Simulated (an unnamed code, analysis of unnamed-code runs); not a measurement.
# Si_Al in AlN (P6_3mc), charge −1, part 2 of 2

How does the lattice of AlN (P6_3mc) respond to Si_Al at charge −1, and which states lie at the filling edge? The model is a cell of 72 host atoms with 1 Al taken out and 1 Si put in.

unnamed code; plane-wave PAW DFT, PBE; relaxation and single points of a defect supercell at fixed charge in a uniform background.

So far: Set-up; Relaxation, PBE.

## 3. Single point

Level of this step: plane-wave PAW DFT, PBE; single point of a charged defect supercell on the structure relaxed with PBE; PAW set soft_1 (unnamed code).

The relaxed structure is kept and the sampling changed to a 2×2×2 shifted mesh. This run also reports how far each state near the gap is spread.

The sampling is now a 2×2×2 shifted mesh.

Input file qm1.point/input.yaml:

```yaml
crystal:
  checkpoint: "../qm1.relax_smeared.run"
  host: checkpoint
total_charge: -1
basis:
  ecutwfc: 420
  xc_grid: 2
hamiltonian:
  xc: pbe
  pseudopotentials: { kind: paw, paw: { folder: soft_1 } }
kpoints:
  mp_grid: { grid: [2, 2, 2], shift: [0.5, 0.5, 0.5] }
scf:
  occupations: { method: fermi_dirac, width: 0.01 }
  max_iter: 80
output:
  forces: true
  eigenvalues: true
  charged_corrections:
    epsilon: [4.49, 4.49, 4.72]
    static_epsilon: [8.15, 8.15, 9.65]
    defect_position: [0.444444, 0.555556, 0.499618]
  eigenstates: { localisation: true }
  populations: true
  band_densities: [{ bands: [v1, v1] }, { bands: [c1, c1] }]
  write_density: true
  write_potential: true
  volumetric_format: npy
  elf: true
checkpoint:
  read: "../qm1.relax_smeared.run"
  write: "../qm1.point.run"
  compress: false
  write_wavefunctions: false
  write_every: 100000
```

Launch:

```
$ dft run input.yaml --threads 4 --pin off --max-ram 7536MiB --backend cpu --events-out ev --progress --plain --runs-dir out
```

Numbers of over 12 decimals in the logs are rounded to 6 here.

Output:

```text
[...]
Warning: the atoms were moved onto the symmetric positions of the space group found under crystal.symmetry.tolerance 1.0e-5 (fractional; [...]
Warning: crystal.symmetry: narrowed to the stabiliser of the k-point mesh — unitary ops 6 → 2; [...]
Warning: checkpoint.read: the run can stay near the saved state's solution: 8 site(s) moved relative to the saved geometry (max |Δs| = 2.221e-6 fractional); [...]
crystal.checkpoint: the structure is that of <dir>, a `relax` run, at its step 6: its result, under pbe at a charge of -1 e; 72 atoms read, 0 with a starting moment; crystal.structure_sha256 for this input is
[...]
Crystal: 72 atoms, lattice volume = 766.132 Å³
Basis set: ecut = 420 eV, 14913 PW (Γ), exchange–correlation on 128×128×144 points (8 copies of the dense FFT grid, shifted against one another)
Bands: 217, of which v1, the nominal top of the filled ones, is band 145 counted from 1 (144 counted from 0)
Symmetry: 2 space group operations
k-points: 3 of 8 (time reversal used)
[...]
SCF iter   7: F=-33356.578240 eV  HF=-33356.578240 eV  |F-HF|=5.54e-9  |Δ(HF+E_count)|=   2.39e-7  Δρ=2.96e-6  dr2=6.12e-8  ethr=3.45e-11  ⟨swp⟩=14.7  Hψ=4317  notcnv=0
SCF 1 converged in 7 iterations: F = -33356.578240 eV  dr2 = 6.12e-8
[...]
SCF converged after 7 iterations
Free energy (F): -33356.578240 eV
[...]
Internal energy: -33356.575070 eV  (E = F + TS)
E sigma→0 (E₀):  -33356.576655 eV
Entropy (-TS):   -0.003170 eV (-0.044 meV/atom)
Fermi energy:    11.972480 eV
[...]
--- Forces (eV/Å), atoms counted from 1 ---
  atom   1  Al    -0.04537200     0.02055018     0.10702196
  atom   2  Al     0.00298757     0.05485928     0.05814167
  [... 8 atoms left out ...]
  atom  11  N     -0.09767896    -0.00382303    -0.12662669
  [... 1 atom left out ...]
  atom  13  Al     0.03188992     0.03500466     0.05963674
  [... 19 atoms left out ...]
  atom  33  Al    -0.03418872     0.01973887     0.15134270
  atom  34  Si     0.04869041    -0.02811142     0.06923031
  atom  35  N      0.10328714    -0.05963286    -0.14396695
  [... 1 atom left out ...]
  atom  37  Al    -0.05745194     0.03316989     0.02548721
  [... 2 atoms left out ...]
  atom  40  N      0.02752145    -0.01588952     0.04650068
  atom  41  Al     0.01559576     0.02455907     0.15200994
  [... 1 atom left out ...]
  atom  43  N     -0.04552864     0.08650397    -0.12662669
  [... 1 atom left out ...]
  atom  45  Al    -0.01436996    -0.04511981     0.05963674
  [... 27 atoms left out ...]
  max |Σ_I F_I| component: 2.97e-4 eV/Å
[...]
F Makov-Payne    = n/a  (the rows are of the electrons' constant alone; dft place-levels tells what screens the charge)
[...]
--- Band table (eV) ---
[...]
[... further k-points left out ...]
--- Löwdin populations: 72 sites ---
  site symbol       q [e]
     0     Al      1.9517
     1     Al      1.9727
  [... 8 atoms left out ...]
    10      N      5.9505
  [... 1 atom left out ...]
    12     Al      1.9555
  [... 19 atoms left out ...]
    32     Al      1.9580
    33     Si      2.7288
    34      N      5.9482
  [... 1 atom left out ...]
    36     Al      1.9568
  [... 2 atoms left out ...]
    39      N      5.9566
    40     Al      1.9571
  [... 1 atom left out ...]
    42      N      5.9505
  [... 1 atom left out ...]
    44     Al      1.9555
  [... 27 atoms left out ...]
  spilling = 0.008155 (of n_electrons = 290.000000)
--- Band densities, each state counted as filled ---
  window                                       electrons  max residual (eV)  cut levels
  bands: [v1, v1]                               2.000000             4.3e-8           0
  bands: [c1, c1]                               2.000000             9.4e-5           0
```

Elapsed: 30 s, on 4 threads of Arm Neoverse V2, shared host; peak memory 2.4 GiB.

Reading the cycles: dr2 is the Hartree energy of the density residual (eV), the measure of convergence; HF is the Harris–Foulkes estimate of the energy, which meets the free energy F at convergence.

Under PBE at a 2×2×2 shifted mesh the largest force component on this structure is 0.15 eV/Å, so it isn't at rest in these settings.

States next to the filling edge at the first k-point, on the run's own zero (eigenstates.tsv). The participation number counts the atoms that a state is spread over, of 72; bands count from 0.

```csv
spin,band,energy (eV),occupation,participation,largest share on,share
both,138,6.381,2.00,41.7,N15,0.04
both,139,6.397,2.00,40.0,N39,0.06
both,140,6.563,2.00,38.8,N36,0.06
both,141,6.582,2.00,42.2,N23,0.04
both,142,6.638,2.00,36.2,N52,0.04
both,143,6.742,2.00,41.6,N51,0.04
both,144,12.005,0.08,60.9,Si34,0.04
both,145,12.076,0.00,65.8,Si34,0.03
both,146,12.128,0.00,65.0,N11,0.03
both,147,12.384,0.00,64.2,Si34,0.03
both,148,12.408,0.00,63.4,Si34,0.03
```

Valence electrons by atom (Löwdin), nearest atoms first, with the excess over far atoms of the same element, which can also hold differences between inequivalent host sites (the log counts sites from 0):

```csv
atom,distance from the centre (Å),electrons,excess
Si34,0.01,2.729,-
N43,1.78,5.951,-0.069
N35,1.79,5.948,-0.071
N11,1.79,5.951,-0.069
N40,1.81,5.957,-0.063
Al45,3.09,1.955,0.002
Al41,3.09,1.957,0.004
Al37,3.10,1.957,0.003
```

Smooth density of the highest filled band in the ac plane at fractional y = 0.556, through the centre, with atoms of Al and N and Si within 0.45 Å of it.

Ten steps, logarithmic in the rise over the least value, from '0' (0.01 × 1e-2 Å⁻³) to '9' (3.51 × 1e-2 Å⁻³), each cell a mean:
```
12112222222211111122112210
12332111024543100023332100
23333223355665311233333221
33333455666665543333333443
32112467765545555432123444
22443456653333454323432344
25776245436885233246774233
36887222148996223147874133
23564222226774233225652233
32222334443344443322223444
43222345566566643332234444
33222344566666532222224433
33332234346776423212233322
34554123247887423224443211
35554212357876411134554211
34444333456665432334444333
32222334443334444332123444
22453234323442233214542343
25886322126875122147874222
26886312126875112147874122
13554223214553123225542232
32222344443322333322223444
43223444554223333433234444
32112344443112222332123333
```
Columns run along a (9.4 Å), rows up along c (10.0 Å). Atoms in or near the plane, at fractional coordinates: Al at (0.11, 0.50), N at (0.11, 0.19), Al at (0.11, 0.00), N at (0.11, 0.69), Si at (0.44, 0.50), N at (0.44, 0.19), Al at (0.44, 0.00), N at (0.44, 0.68), Al at (0.78, 0.50), N at (0.78, 0.19), Al at (0.78, 0.00), N at (0.78, 0.69).

Smooth density of the lowest empty band in the ac plane at fractional y = 0.556, through the centre, with atoms of Al and N and Si within 0.45 Å of it.

Ten steps, logarithmic in the rise over the least value, from '_' (0.03 × 1e-2 Å⁻³) to '@' (1.45 × 1e-2 Å⁻³), each cell a mean:
```
====------==::__::==--::::--==--======--::::--------
--++****++==..__::==++++++++--____--++++**++==::____
++********++--::--++********++++==++++******++==--==
******++********************######******++++++******
**++==--==**########**==++**%%%%%%##**==--==++**####
++==++++==++########++--==**##%%%%##++==++++++******
::++%%%%##==++****++**%%%%##******++**%%@@##++======
..==##%%##--::--====##%%@@##==----::**%%%%##++--==--
++================++++==++++++++++++==++++++++++**++
##**==::==++++++******==++##%%######**==--++****####
####==--++****++**##%%**##@@@@%%%%%%##++--++**######
##**--::==++++==**%%%%**##%%%%%%######++::==++****##
**++====++++==--++##%%%%######++==++**++++========++
++**##%%##**++::==##%%@@%%##++----++##%%%%##++--::--
**##%%%%%%##**--::++##%%%%##**++++####%%%%##**==--==
############**++--==**********############**********
##**++==++**##**++====--==++##%%%%##**++====++**####
**++++**====++++++======--==**####**++++++====**####
--**@@@@%%==--======++##%%**++++++==**@@@@##====++==
__**%%@@%%==--====--==**%%##==------**%%%%##==--==--
====++++====++++++==::--++++--==========::====++++++
****====++********++==..--==++++++**++==--++********
####++==**##**++++++==::--++**********++--++******##
****----++**++--====--..::++**********==..--++++++**
```
Columns run along a (9.4 Å), rows up along c (10.0 Å). Atoms in or near the plane, at fractional coordinates: Al at (0.11, 0.50), N at (0.11, 0.19), Al at (0.11, 0.00), N at (0.11, 0.69), Si at (0.44, 0.50), N at (0.44, 0.19), Al at (0.44, 0.00), N at (0.44, 0.68), Al at (0.78, 0.50), N at (0.78, 0.19), Al at (0.78, 0.00), N at (0.78, 0.69).

Electrostatic potential energy in the ac plane at fractional y = 0.556, through the centre, with atoms of Al and N and Si within 0.45 Å of it. With pseudopotentials it is smooth inside the atoms' cores, unlike the true potential.

Values in eV, 13 rows by 16 columns, each cell a mean:
```
  1  -1  -2   2   9   5  -3   0  -2   8   8  -2   0  -3   6   9
  9   6   7   9  10  10   7   6   8  10  10   8   6   8  10  10
  7   9   9   7   2   6   9  10   8   3   4   9   9   9   5   2
  3 -23 -21   3   0   4 -10 -21   0   2   2  -4 -27 -11   4   1
  7 -16 -14   8   9   8 -13 -25   0   9   9   1 -20  -5   9   9
  3  -2  -2   4  10   6 -11 -16  -3   9   8   0  -1  -2   7  10
 -2   5   4  -1   8   1 -21 -14 -15   7   6  -4   8  -1   4   9
  6  -1  -1   7   9   7  -3  -8   3   8   9   3  -2   1   9  10
  9  10  10   9   7   8  10  10   9   7   8   9  10  10   8   7
  6  -4  -3   5  -2   3   1  -5   5   0   1   4  -7   2   3  -1
  4 -29 -27   4   5   6 -20 -33  -4   6   6  -7 -34 -15   7   6
  8  -2  -1   8  10   9   1  -5   6  10  10   5  -5   3   9  10
 -2   3   1   0   9   3  -1   4  -3   8   7  -3   5  -3   5   9
```
Columns run along a (9.4 Å; values clipped at the 3rd and 97th percentile), rows up along c (10.0 Å). Atoms in or near the plane, at fractional coordinates: Al at (0.11, 0.50), N at (0.11, 0.19), Al at (0.11, 0.00), N at (0.11, 0.69), Si at (0.44, 0.50), N at (0.44, 0.19), Al at (0.44, 0.00), N at (0.44, 0.68), Al at (0.78, 0.50), N at (0.78, 0.19), Al at (0.78, 0.00), N at (0.78, 0.69).

From the caveats of place-levels on the PBE run of this state at a 2×2×2 shifted mesh, each cut to its opening words:

- charge −1: how wide its charge is, is not read beside other atoms or cores, and a band state would take no correction
- charge −1: a band-filling correction moves a carrier to the host's band edge, which changes its energy by -0.892 eV
- charge −1: its alignment with the host at atomic sites is doubtful: the mean over the far sites moves by -0.0587 eV from their farther parts to their nearer, more than [...]

## 4. Outcome

```yaml
charge: −1
total_moment: none, the run has no spin polarisation
energy_gained_in_the_first_finished_relaxation_of_this_state_as_set_up: 2.18 eV, from the randomly displaced start
largest_displacement_from_the_ideal_sites: 0.11 Å
neighbours_of_si34: N 1.79, N 1.79, N 1.79, N 1.80, Al 3.09, Al 3.09, Al 3.09, Al 3.10, Al 3.10, Al 3.10, N 3.12, Al 3.13, Al 3.13, Al 3.13 Å
move_of_si34_off_its_site: 0.01 Å
states_at_the_filling_edge: highest filled above lowest empty
```

**Reading.** At charge −1 the cell relaxes by 2.18 eV from its start (a figure that depends in part on that start) in its first finished relaxation; after the last one (PBE) atoms stand up to 0.11 Å from the ideal sites. place-levels (PBE) holds charge −1 at 0 μB (lowest) and 2 μB (0.14 eV over the lowest), and puts (0/−1) at 4.02 eV (with band filling) above the valence top, with a gap of 4.02 eV. The energy fell by 2.184 eV from the randomly displaced start; against the sites as typed, N11 ends farthest off, by 0.11 Å, once the mean shift is taken out. Against a neutral run at the same places, place-levels reads the difference in charge as wide (3.32 Å where it is widest against the cell, wide from 1.41 Å); the carrier so read can be that of either run. Under PBE at a 2×2×2 shifted mesh, the highest filled level lies above the lowest empty one, over k-points or spin channels, under a smearing of 0.01 eV. Under PBE at a 2×2×2 shifted mesh, the place-levels run that reads this state adds a band-filling term of -0.89 eV, which it does where it finds carriers beyond a band edge of the host. Limits: PBE makes the gap too small and tends to spread out bound carriers; force components of up to 0.15 eV/Å remain in a run at the final settings.

[Logs are printed without paths, hosts, clocks, repeated set-up lines and the standing remarks that a program may print on its own settings, such as how far it seeks lower states.]

[Hosts, paths, dates, database ids (printed as entryN), source tags and the programs' standing remarks are cut or masked in the printed files.]

[A defect's name tells the site on which it was built; relaxed atoms can leave that site.]

[For some hosts the program warned that the k-mesh of the response run may be too coarse for force constants and the static dielectric constant; such warnings are not shown here.]
